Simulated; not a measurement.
# RbCl: band edges against volume, part 2 of 3

How does the volume move the gap of RbCl? The cell was relaxed beforehand at this level; its volume lies 11.1 % under that of the starting entry.

DFT LDA, scalar-relativistic, plane waves, PAW.

So far, gap on the ground-state mesh (eV): step 2 (tighter thresholds) 5.10; step 3 (another volume, V/V0 1.06) 4.80; step 4 (band mesh and path, band mesh 12×12×12, V/V0 1.06) 4.80; step 5 (effective masses, V/V0 1.06) 4.80.

## (6) Another volume, V/V0 1.03

The next volume of the series.

The cell differs from the one that the last finished run ended in (a 3.859 → 3.822 Å, b 3.859 → 3.822 Å, c 3.859 → 3.822 Å).

input.yaml

```yaml
crystal:
  lattice:
    - [3.8221589937, 0.0, 0.0]
    - [0.0, 3.8221589937, 0.0]
    - [0.0, 0.0, 3.8221589937]
  atoms:
    - { symbol: Rb, position: [0.0, 0.0, 0.0] }
    - { symbol: Cl, position: [0.5, 0.5, 0.5] }
kpoints:
  mp_grid: { grid: [6, 6, 6] }
hamiltonian:
  xc: lda
scf:
  occupations: { method: gaussian, width: 0.02 }
output:
  forces: true
  stress: true
  eigenvalues: true
```

Command:

```bash
dft run input.yaml --threads 4 --pin off --max-ram 8192MiB --backend cpu --events-out ev --progress --plain --runs-dir out
```

Numbers of over 12 decimals in the logs are rounded to 6 here.

The log of the run:

```text
[...]
Crystal: 2 atoms, lattice volume = 55.838 Å³
Basis set: ecut = 420 eV, 1045 PW (Γ)
Bands: 12, of which v1, the nominal top of the filled ones, is band 8 counted from 1 (7 counted from 0)
Symmetry: 48 space group operations
[...]
k-points: 20 of 216
[...]
P = ⅓ Tr σ = -0.7297 GPa (-7.297 kbar)
--- Band table (eV; the first three rows and the last of 20) ---
  k-point 0: bands = [... 4 lower, -5.1214, 3.0204, 3.0204, 3.0204, 8.0461, 8.9415, 8.9415, 14.2141]
  k-point 1: bands = [... 4 lower, -5.0961, 2.4821, 2.9784, 2.9784, 8.7777, 9.1828, 9.6489, 14.0330]
  k-point 2: bands = [... 4 lower, -5.0447, 1.6405, 2.8908, 2.8908, 9.8515, 10.2967, 11.1045, 13.6612]
  k-point 19: bands = [... 4 lower, -5.5483, 1.6116, 1.6116, 1.6116, 12.8315, 12.8315, 12.8315, 13.0986]
[key lines of the parts left out:]
SCF converged after 6 iterations
Free energy (F): -4218.747647 eV
Fermi energy:    5.573203 eV
```

Wall time 0.36 s (4 threads of Arm Neoverse V2, shared host); peak memory 0.28 GiB; 0.94 s of CPU time.

The run ends at a pressure of -0.73 GPa.

## (7) Band mesh and path, band mesh 12×12×12, V/V0 1.03

input.yaml, the sections that differ from step 6:

```yaml
kpoints:
  mp_grid: { grid: [6, 6, 6] }
  band_path:
    path:
      - [[0.0, 0.0, 0.0], [0.0, 0.5, 0.0], [0.5, 0.5, 0.0], [0.0, 0.0, 0.0], [0.5, 0.5, 0.5], [0.0, 0.5, 0.0]]
      - [[0.5, 0.5, 0.5], [0.5, 0.5, 0.0]]
    npoints: 8
scf:
  occupations: { method: gaussian, width: 0.01 }
  n_extra_bands: 8
output:
  eigenvalues: true
  boltztrap: { nscf_kmesh: [12, 12, 12] }
checkpoint:
  read: start.run
  write: ck
  compress: false
  write_wavefunctions: false
  write_every: 100000
# crystal, hamiltonian: as in step 6
```

The log of the run:

```text
[...]
Crystal: 2 atoms, lattice volume = 55.838 Å³
Basis set: ecut = 420 eV, 1045 PW (Γ)
Bands: 16, of which v1, the nominal top of the filled ones, is band 8 counted from 1 (7 counted from 0)
Symmetry: 48 space group operations
[...]
k-points: 20 of 216
[...]
--- Band table (eV; the first three rows and the last of 20) ---
  k-point 0: bands = [... 4 lower, -5.1213, 3.0203, 3.0203, 3.0203, 8.0461, 8.9415, 8.9415, 14.2141, ... 4 higher]
  k-point 1: bands = [... 4 lower, -5.0961, 2.4821, 2.9784, 2.9784, 8.7777, 9.1828, 9.6489, 14.0331, ... 4 higher]
  k-point 2: bands = [... 4 lower, -5.0446, 1.6405, 2.8908, 2.8908, 9.8515, 10.2967, 11.1045, 13.6612, ... 4 higher]
  k-point 19: bands = [... 4 lower, -5.5483, 1.6116, 1.6116, 1.6116, 12.8315, 12.8315, 12.8315, 13.0986, ... 4 higher]
[key lines of the parts left out:]
SCF converged after 2 iterations
Free energy (F): -4218.747647 eV
Fermi energy:    5.573160 eV
```

Run time: 1.1 s. Hardware: 4 threads; peak memory 0.28 GiB; 3.6 s of CPU time.

Electronic bands along the path, in eV, zero at the Fermi level of the run; v1 is the highest filled band, c1 the lowest empty one:

```tsv
point	v3	v2	v1	c1	c2	c3	c4
Γ	-2.55	-2.55	-2.55	2.47	3.37	3.37	8.64
halfway	-3.54	-2.64	-2.64	3.90	3.93	4.80	8.36
X	-4.29	-2.73	-2.73	4.87	5.87	6.04	7.02
halfway	-3.83	-3.10	-2.60	4.32	5.06	6.79	7.14
M	-3.39	-3.39	-2.47	3.45	4.28	6.26	6.26
halfway	-3.55	-3.05	-2.62	4.27	4.62	5.77	7.20
Γ	-2.55	-2.55	-2.55	2.47	3.37	3.37	8.64
halfway	-3.27	-3.22	-3.22	5.47	5.82	5.82	6.39
R	-3.96	-3.96	-3.96	7.26	7.26	7.26	7.53
halfway	-3.73	-3.40	-2.98	5.22	5.59	5.84	7.09
X	-4.29	-2.73	-2.73	4.87	5.87	6.04	7.02
jump to R	-3.96	-3.96	-3.96	7.26	7.26	7.26	7.53
halfway	-3.67	-3.67	-3.31	4.97	5.88	6.45	6.45
M	-3.39	-3.39	-2.47	3.45	4.28	6.26	6.26
```

The electronic bands as a text plot (rows in eV, shown from -4.3 to 6.3 only):

```
    6.0 |      +++++   +                         ++++   ++   +
    5.6 |     ++  ++        ++          +++++     +++++++   +
    5.2 |    ++     +                 ++            ++++     ++
    4.7 |   ++ +++++      +++++       ++                ++     +
    4.3 |  + ++     ++++++ ++++      +                        + +
    3.8 | +++        +    +   ++                               +
    3.4 |+++          ++++     +++++++                          +
    3.0 | +                        ++
    2.5 |+                      +++
    2.1 |
    1.6 |
    1.2 |
    0.8 |
    0.3 |
   -0.1 |
   -0.6 |
   -1.0 |
   -1.4 |
   -1.9 |
   -2.3 |            *****
   -2.7 |************     ************               *****     **
   -3.2 |  *        ************     ******       ****       ** *
   -3.6 |   **      *** ******            ****   ****      *****
   -4.1 |     ******                         ****    *******
         Γ      X      M          Γ            R        X|R     M
```

The path shows an indirect gap of 4.95 eV (valence top at M, conduction bottom at Γ). The least direct gap is 5.03 eV.

## (8) Curvature at the band edges, V/V0 1.03

input.yaml, the sections that differ from step 7:

```yaml
kpoints:
  mp_grid: { grid: [6, 6, 6] }
output:
  eigenvalues: true
  eigenstates:
    kpoints:
      - [0.0, 0.0, 0.0]
      - [0.004866524, 0.0, 0.0]
      - [0.0, 0.004866524, 0.0]
      - [0.0, 0.0, 0.004866524]
      - [0.003441152, 0.003441152, 0.0]
      - [0.003441152, -0.003441152, 0.0]
      - [0.003441152, 0.0, 0.003441152]
      - [0.003441152, 0.0, -0.003441152]
      [... 204 more points cut here ...]
# crystal, hamiltonian, scf, checkpoint: as in step 7
```

The log of the run:

```text
[...]
Crystal: 2 atoms, lattice volume = 55.838 Å³
Basis set: ecut = 420 eV, 1045 PW (Γ)
Bands: 16, of which v1, the nominal top of the filled ones, is band 8 counted from 1 (7 counted from 0)
Symmetry: 48 space group operations
[...]
k-points: 20 of 216
[...]
--- Band table (eV; the first three rows and the last of 20) ---
  k-point 0: bands = [... 4 lower, -5.1213, 3.0203, 3.0203, 3.0203, 8.0461, 8.9415, 8.9415, 14.2141, ... 4 higher]
  k-point 1: bands = [... 4 lower, -5.0961, 2.4821, 2.9784, 2.9784, 8.7777, 9.1828, 9.6489, 14.0331, ... 4 higher]
  k-point 2: bands = [... 4 lower, -5.0446, 1.6405, 2.8908, 2.8908, 9.8515, 10.2967, 11.1045, 13.6612, ... 4 higher]
  k-point 19: bands = [... 4 lower, -5.5483, 1.6116, 1.6116, 1.6116, 12.8315, 12.8315, 12.8315, 13.0986, ... 4 higher]
[key lines of the parts left out:]
SCF converged after 2 iterations
Free energy (F): -4218.747647 eV
Fermi energy:    5.573160 eV
```

Run time: 1.8 s. Hardware: 4 threads; peak memory 0.32 GiB; 6.6 s of CPU time.

At V/V0 = 1.03 the gap is 4.95 eV, from M to Γ, against 4.80 eV (M to Γ) at 1.06.

## (9) Another volume, V/V0 0.97

The next volume of the series.

The cell differs from the one that the last finished run ended in (a 3.822 → 3.746 Å, b 3.822 → 3.746 Å, c 3.822 → 3.746 Å).

input.yaml

```yaml
crystal:
  lattice:
    - [3.7464526838, 0.0, 0.0]
    - [0.0, 3.7464526838, 0.0]
    - [0.0, 0.0, 3.7464526838]
  atoms:
    - { symbol: Rb, position: [0.0, 0.0, 0.0] }
    - { symbol: Cl, position: [0.5, 0.5, 0.5] }
kpoints:
  mp_grid: { grid: [6, 6, 6] }
hamiltonian:
  xc: lda
scf:
  occupations: { method: gaussian, width: 0.02 }
output:
  forces: true
  stress: true
  eigenvalues: true
  write_density: true
  write_potential: true
  elf: true
  volumetric_format: npy
```

The log of the run:

```text
[...]
Crystal: 2 atoms, lattice volume = 52.585 Å³
Basis set: ecut = 420 eV, 1021 PW (Γ)
Bands: 12, of which v1, the nominal top of the filled ones, is band 8 counted from 1 (7 counted from 0)
Symmetry: 48 space group operations
[...]
k-points: 20 of 216
[...]
P = ⅓ Tr σ = 0.8929 GPa (8.929 kbar)
--- Band table (eV; the first three rows and the last of 20) ---
  k-point 0: bands = [... 4 lower, -4.4563, 3.6031, 3.6031, 3.6031, 8.9394, 9.4270, 9.4270, 14.9654]
  k-point 1: bands = [... 4 lower, -4.4251, 3.0121, 3.5489, 3.5489, 9.6809, 9.7067, 10.2119, 14.7873]
  k-point 2: bands = [... 4 lower, -4.3612, 2.0893, 3.4357, 3.4357, 10.3893, 11.2894, 11.8440, 14.2935]
  k-point 19: bands = [... 4 lower, -4.9496, 2.0120, 2.0120, 2.0120, 13.6998, 13.6998, 13.6998, 14.0002]
[key lines of the parts left out:]
SCF converged after 6 iterations
Free energy (F): -4218.746993 eV
Fermi energy:    6.302295 eV
```

The job ended after 0.43 s (4 threads; peak memory 0.28 GiB).

The run ends at a pressure of 0.89 GPa.

## (10) Band mesh and path, band mesh 12×12×12, V/V0 0.97

input.yaml, the sections that differ from step 9:

```yaml
kpoints:
  mp_grid: { grid: [6, 6, 6] }
  band_path:
    path:
      - [[0.0, 0.0, 0.0], [0.0, 0.5, 0.0], [0.5, 0.5, 0.0], [0.0, 0.0, 0.0], [0.5, 0.5, 0.5], [0.0, 0.5, 0.0]]
      - [[0.5, 0.5, 0.5], [0.5, 0.5, 0.0]]
    npoints: 8
scf:
  occupations: { method: gaussian, width: 0.01 }
  n_extra_bands: 8
output:
  eigenvalues: true
  boltztrap: { nscf_kmesh: [12, 12, 12] }
checkpoint:
  read: start.run
  write: ck
  compress: false
  write_wavefunctions: false
  write_every: 100000
# crystal, hamiltonian: as in step 9
```

The log of the run:

```text
[...]
Crystal: 2 atoms, lattice volume = 52.585 Å³
Basis set: ecut = 420 eV, 1021 PW (Γ)
Bands: 16, of which v1, the nominal top of the filled ones, is band 8 counted from 1 (7 counted from 0)
Symmetry: 48 space group operations
[...]
k-points: 20 of 216
[...]
--- Band table (eV; the first three rows and the last of 20) ---
  k-point 0: bands = [... 4 lower, -4.4563, 3.6031, 3.6031, 3.6031, 8.9394, 9.4270, 9.4270, 14.9654, ... 4 higher]
  k-point 1: bands = [... 4 lower, -4.4251, 3.0121, 3.5489, 3.5489, 9.6809, 9.7067, 10.2119, 14.7873, ... 4 higher]
  k-point 2: bands = [... 4 lower, -4.3612, 2.0893, 3.4357, 3.4357, 10.3893, 11.2894, 11.8440, 14.2935, ... 4 higher]
  k-point 19: bands = [... 4 lower, -4.9496, 2.0120, 2.0120, 2.0120, 13.6998, 13.6998, 13.6998, 14.0002, ... 4 higher]
[key lines of the parts left out:]
SCF converged after 2 iterations
Free energy (F): -4218.746993 eV
Fermi energy:    6.302257 eV
```

Wall time 1.1 s (4 threads); peak memory 0.28 GiB.

## (11) Curvature at the band edges, V/V0 0.97

input.yaml, the sections that differ from step 10:

```yaml
kpoints:
  mp_grid: { grid: [6, 6, 6] }
output:
  eigenvalues: true
  eigenstates:
    kpoints:
      - [0.0, 0.0, 0.0]
      - [0.004770132, 0.0, 0.0]
      - [0.0, 0.004770132, 0.0]
      - [0.0, 0.0, 0.004770132]
      - [0.003372992, 0.003372992, 0.0]
      - [0.003372992, -0.003372992, 0.0]
      - [0.003372992, 0.0, 0.003372992]
      - [0.003372992, 0.0, -0.003372992]
      [... 204 more points cut here ...]
# crystal, hamiltonian, scf, checkpoint: as in step 10
```

The log of the run:

```text
[...]
Crystal: 2 atoms, lattice volume = 52.585 Å³
Basis set: ecut = 420 eV, 1021 PW (Γ)
Bands: 16, of which v1, the nominal top of the filled ones, is band 8 counted from 1 (7 counted from 0)
Symmetry: 48 space group operations
[...]
k-points: 20 of 216
[...]
--- Band table (eV; the first three rows and the last of 20) ---
  k-point 0: bands = [... 4 lower, -4.4563, 3.6031, 3.6031, 3.6031, 8.9394, 9.4270, 9.4270, 14.9654, ... 4 higher]
  k-point 1: bands = [... 4 lower, -4.4251, 3.0121, 3.5489, 3.5489, 9.6809, 9.7067, 10.2119, 14.7873, ... 4 higher]
  k-point 2: bands = [... 4 lower, -4.3612, 2.0893, 3.4357, 3.4357, 10.3893, 11.2894, 11.8440, 14.2935, ... 4 higher]
  k-point 19: bands = [... 4 lower, -4.9496, 2.0120, 2.0120, 2.0120, 13.6998, 13.6998, 13.6998, 14.0002, ... 4 higher]
[key lines of the parts left out:]
SCF converged after 2 iterations
Free energy (F): -4218.746993 eV
Fermi energy:    6.302257 eV
```

Run time: 1.9 s. Hardware: 4 threads; peak memory 0.32 GiB.

Principal masses from central differences at 0.008 and 0.03 1/Å; none where several bands meet, where no mass tensor could be fitted or where the gap at the point is too small for a parabola. Band extrema:

```tsv
band	point	k1	k2	k3	valleys in the zone	degeneracy	E - E_VBM (eV)	direct gap there (eV)	m1 (m_e)	m2 (m_e)	m3 (m_e)	DOS mass of one valley (m_e)	conductivity mass (m_e)	non-parabolicity (1/eV)
conduction	Γ	0	0	0	1	1	5.274	5.336	0.332	0.332	0.332	0.332	0.332	-
conduction	M	0	-0.5	-0.5	3	1	5.967	5.967	0.371	0.594	0.594	0.507	0.495	-
valence	M	0	-0.5	-0.5	3	1	0	5.967	0.494	3.49	3.49	1.82	1.16	-
valence	Γ	0	0	0	1	3	-0.062	5.336	-	-	-	-	-	-
```

At V/V0 = 0.97 the gap is 5.27 eV, from M to Γ, against 4.95 eV (M to Γ) at 1.03.

## (12) Another volume, V/V0 0.94

The next volume of the series.

The cell differs from the one that the last finished run ended in (a 3.746 → 3.707 Å, b 3.746 → 3.707 Å, c 3.746 → 3.707 Å).

input.yaml

```yaml
crystal:
  lattice:
    - [3.7074242968, 0.0, 0.0]
    - [0.0, 3.7074242968, 0.0]
    - [0.0, 0.0, 3.7074242968]
  atoms:
    - { symbol: Rb, position: [0.0, 0.0, 0.0] }
    - { symbol: Cl, position: [0.5, 0.5, 0.5] }
kpoints:
  mp_grid: { grid: [6, 6, 6] }
hamiltonian:
  xc: lda
scf:
  occupations: { method: gaussian, width: 0.02 }
output:
  forces: true
  stress: true
  eigenvalues: true
```

The log of the run:

```text
[...]
Crystal: 2 atoms, lattice volume = 50.959 Å³
Basis set: ecut = 420 eV, 1021 PW (Γ)
Bands: 12, of which v1, the nominal top of the filled ones, is band 8 counted from 1 (7 counted from 0)
Symmetry: 48 space group operations
[...]
k-points: 20 of 216
[...]
--- Band table (eV; the first three rows and the last of 20) ---
  k-point 0: bands = [... 4 lower, -4.0963, 3.9273, 3.9273, 3.9273, 9.4383, 9.6905, 9.6905, 15.3726]
  k-point 1: bands = [... 4 lower, -4.0615, 3.3073, 3.8657, 3.8657, 9.9512, 10.2167, 10.5258, 15.1961]
  k-point 2: bands = [... 4 lower, -3.9901, 2.3393, 3.7369, 3.7369, 10.6811, 11.8386, 12.2468, 14.6371]
  k-point 19: bands = [... 4 lower, -4.6272, 2.2317, 2.2317, 2.2317, 14.1766, 14.1766, 14.1766, 14.4957]
[key lines of the parts left out:]
SCF converged after 6 iterations
Free energy (F): -4218.732704 eV
Fermi energy:    6.707807 eV
P = ⅓ Tr σ = 1.9546 GPa (19.546 kbar)
```

The job ended after 0.36 s (4 threads; peak memory 0.27 GiB).

The run ends at a pressure of 1.95 GPa.

## (13) Band mesh and path, band mesh 14×14×14, V/V0 0.94

input.yaml, the sections that differ from step 12:

```yaml
kpoints:
  mp_grid: { grid: [6, 6, 6] }
  band_path:
    path:
      - [[0.0, 0.0, 0.0], [0.0, 0.5, 0.0], [0.5, 0.5, 0.0], [0.0, 0.0, 0.0], [0.5, 0.5, 0.5], [0.0, 0.5, 0.0]]
      - [[0.5, 0.5, 0.5], [0.5, 0.5, 0.0]]
    npoints: 8
scf:
  occupations: { method: gaussian, width: 0.01 }
  n_extra_bands: 8
output:
  eigenvalues: true
  boltztrap: { nscf_kmesh: [14, 14, 14] }
checkpoint:
  read: start.run
  write: ck
  compress: false
  write_wavefunctions: false
  write_every: 100000
# crystal, hamiltonian: as in step 12
```

The log of the run:

```text
[...]
Crystal: 2 atoms, lattice volume = 50.959 Å³
Basis set: ecut = 420 eV, 1021 PW (Γ)
Bands: 16, of which v1, the nominal top of the filled ones, is band 8 counted from 1 (7 counted from 0)
Symmetry: 48 space group operations
[...]
k-points: 20 of 216
[...]
--- Band table (eV; the first three rows and the last of 20) ---
  k-point 0: bands = [... 4 lower, -4.0963, 3.9274, 3.9274, 3.9274, 9.4383, 9.6905, 9.6905, 15.3726, ... 4 higher]
  k-point 1: bands = [... 4 lower, -4.0615, 3.3073, 3.8657, 3.8657, 9.9512, 10.2167, 10.5258, 15.1961, ... 4 higher]
  k-point 2: bands = [... 4 lower, -3.9900, 2.3393, 3.7369, 3.7369, 10.6811, 11.8387, 12.2468, 14.6371, ... 4 higher]
  k-point 19: bands = [... 4 lower, -4.6272, 2.2317, 2.2317, 2.2317, 14.1766, 14.1766, 14.1766, 14.4957, ... 4 higher]
[key lines of the parts left out:]
SCF converged after 2 iterations
Free energy (F): -4218.732704 eV
Fermi energy:    6.707778 eV
```

Elapsed: 1.3 s, on 4 threads; peak memory 0.28 GiB.

The electronic bands at the labelled points (eV, zero at the Fermi level of the run; v1 is the highest filled band, c1 the lowest empty one):

```tsv
point	v3	v2	v1	c1	c2	c3	c4
Γ	-2.78	-2.78	-2.78	2.73	2.98	2.98	8.66
halfway	-3.92	-2.91	-2.91	3.56	4.28	4.66	8.40
X	-4.78	-3.04	-3.04	4.64	6.19	6.41	6.75
halfway	-4.22	-3.41	-2.89	4.21	5.04	6.99	7.08
M	-3.68	-3.68	-2.73	3.26	4.14	6.08	6.08
halfway	-3.94	-3.33	-2.90	4.22	4.65	5.72	7.09
Γ	-2.78	-2.78	-2.78	2.73	2.98	2.98	8.66
halfway	-3.59	-3.58	-3.58	5.76	5.76	5.86	6.34
R	-4.48	-4.48	-4.48	7.47	7.47	7.47	7.79
halfway	-4.11	-3.83	-3.26	5.17	5.54	5.81	7.18
X	-4.78	-3.04	-3.04	4.64	6.19	6.41	6.75
jump to R	-4.48	-4.48	-4.48	7.47	7.47	7.47	7.79
halfway	-4.08	-4.08	-3.71	4.96	5.96	6.42	6.42
M	-3.68	-3.68	-2.73	3.26	4.14	6.08	6.08
```

The electronic bands as a text plot (rows in eV, shown from -4.8 to 7.0 only):

```
    6.8 |      +++  +     ++            ++++++  ++   +++++ ++
    6.3 |      +++++ ++++++             +++      +++    ++   ++++
    5.8 |     ++  +         ++          ++ ++     ++++++    ++
    5.3 |    ++    ++                     +       ++++        +
    4.8 |   ++  +++       +++++       ++              ++++   + +
    4.3 |   + ++   +++++++ ++++                               + +
    3.8 |  + +            +   ++     +                         +
    3.3 |++++        +++++     +++ ++                           +
    2.8 |+                      +++
    2.3 |
    1.8 |
    1.4 |
    0.9 |
    0.4 |
   -0.1 |
   -0.6 |
   -1.1 |
   -1.6 |
   -2.1 |
   -2.6 |**          ******     ***
   -3.1 |************      ******* *****            ******     **
   -3.6 |  *        ************     ******       ** *       ****
   -4.0 |   **      **    ****            ***    *****     ****
   -4.5 |     ******                         *****    ******
         Γ      X      M          Γ            R        X|R     M
```

The path shows an indirect gap of 5.46 eV (valence top at M, conduction bottom at Γ). The least direct gap is 5.51 eV.

## (14) Effective masses, V/V0 0.94

input.yaml, the sections that differ from step 13:

```yaml
kpoints:
  mp_grid: { grid: [6, 6, 6] }
output:
  eigenvalues: true
  eigenstates:
    kpoints:
      - [0.0, 0.0, 0.0]
      - [0.004720439, 0.0, 0.0]
      - [0.0, 0.004720439, 0.0]
      - [0.0, 0.0, 0.004720439]
      - [0.003337855, 0.003337855, 0.0]
      - [0.003337855, -0.003337855, 0.0]
      - [0.003337855, 0.0, 0.003337855]
      - [0.003337855, 0.0, -0.003337855]
      [... 204 more points cut here ...]
# crystal, hamiltonian, scf, checkpoint: as in step 13
```

The log of the run:

```text
[...]
Crystal: 2 atoms, lattice volume = 50.959 Å³
Basis set: ecut = 420 eV, 1021 PW (Γ)
Bands: 16, of which v1, the nominal top of the filled ones, is band 8 counted from 1 (7 counted from 0)
Symmetry: 48 space group operations
[...]
k-points: 20 of 216
[...]
--- Band table (eV; the first three rows and the last of 20) ---
  k-point 0: bands = [... 4 lower, -4.0963, 3.9274, 3.9274, 3.9274, 9.4383, 9.6905, 9.6905, 15.3726, ... 4 higher]
  k-point 1: bands = [... 4 lower, -4.0615, 3.3073, 3.8657, 3.8657, 9.9512, 10.2167, 10.5258, 15.1961, ... 4 higher]
  k-point 2: bands = [... 4 lower, -3.9900, 2.3393, 3.7369, 3.7369, 10.6811, 11.8387, 12.2468, 14.6371, ... 4 higher]
  k-point 19: bands = [... 4 lower, -4.6272, 2.2317, 2.2317, 2.2317, 14.1766, 14.1766, 14.1766, 14.4957, ... 4 higher]
[key lines of the parts left out:]
SCF converged after 2 iterations
Free energy (F): -4218.732704 eV
Fermi energy:    6.707778 eV
```

The job ended after 1.9 s (4 threads; peak memory 0.32 GiB; 6.9 s of CPU time).

Principal masses from central differences at 0.008 and 0.03 1/Å; none where several bands meet, where no mass tensor could be fitted or where the gap at the point is too small for a parabola. Band extrema:

```tsv
band	point	k1	k2	k3	valleys in the zone	degeneracy	E - E_VBM (eV)	direct gap there (eV)	m1 (m_e)	m2 (m_e)	m3 (m_e)	DOS mass of one valley (m_e)	conductivity mass (m_e)	non-parabolicity (1/eV)
conduction	Γ	0	0	0	1	1	5.461	5.511	0.329	0.329	0.329	0.329	0.329	-
conduction	M	0	-0.5	-0.5	3	1	5.989	5.989	0.363	0.585	0.585	0.499	0.486	-
valence	M	0	-0.5	-0.5	3	1	0	5.989	0.473	3.33	3.33	1.74	1.11	-
valence	Γ	0	0	0	1	3	-0.0499	5.511	-	-	-	-	-	-
```

At V/V0 = 0.94 the gap is 5.46 eV, from M to Γ, against 5.27 eV (M to Γ) at 0.97.

(Part 2 of 3 ends here.)

[Launcher and loader lines and one remark on files are left out of these logs.]

[Logs are printed without paths, hosts, clocks, repeated set-up lines and the standing remarks that a program may print on its own settings, such as how far it seeks lower states.]

[Hosts, paths, dates, database ids (printed as entryN), source tags and the programs' standing remarks are cut or masked in the printed files.]
